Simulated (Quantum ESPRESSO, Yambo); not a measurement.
An input for Yambo 5.3.0 (TlBr (Pm-3m)):

```
HF_and_locXC
gw0
dyson
ppa
em1d
rim_cut
RandQpts= 1000000
RandGvec= 1 RL
EXXRLvcs= 76 Ry
VXCRLvcs= 304 Ry
Chimod= "HARTREE"
% BndsRnXp
 1 | 184 |
%
NGsBlkXp= 15.5 Ry
% LongDrXp
 1 | 1 | 1 |
%
% GbndRnge
 1 | 184 |
%
DysSolver= "n"
ExtendOut
PPAPntXp= 27.21138 eV
% QPkrange
 2 | 2 | 18 | 21 |
 1 | 1 | 18 | 21 |
%
```

```sh
OMP_NUM_THREADS=1 mpirun -n 8 yambo -F gw11.in -J gw11 -C gw11 > gw11.log
```

The stored states that it reads are on a 2×2×2 mesh. It takes space group Pm-3m (No. 221, cubic). Conventional cell: a = 3.980 Å, b = 3.980 Å, c = 3.980 Å, α = 90.00°, β = 90.00°, γ = 90.00°. Tl has 8 Br at 3.45 Å nearest. Nearest to Br lie 8 Tl at 3.45 Å. Farther neighbours and most contacts between anions are not listed.

Estimate wall time and host memory on 8 MPI ranks of Arm Neoverse V2, shared host.

It took 21 s; on shared hardware allow 11 s to 43 s. Peak host memory was 2.9 GiB.

The screening grows as filled bands × empty bands × pairs of k points, times the square of the screening basis for the matrix.

[Paths, hosts, dates, memory and timing lines, banners, echoed tables and standing remarks are left out of the program output.]

[Logs are printed without paths, hosts, clocks, repeated set-up lines and the standing remarks that a program may print on its own settings, such as how far it seeks lower states.]

[Runs of the session that timed out or met a known fault of the program may be left out.]

[Hosts, paths, dates, database ids (printed as entryN), source tags and the programs' standing remarks are cut or masked in the printed files.]

[This study's Quantum ESPRESSO runs used version 7.5.]
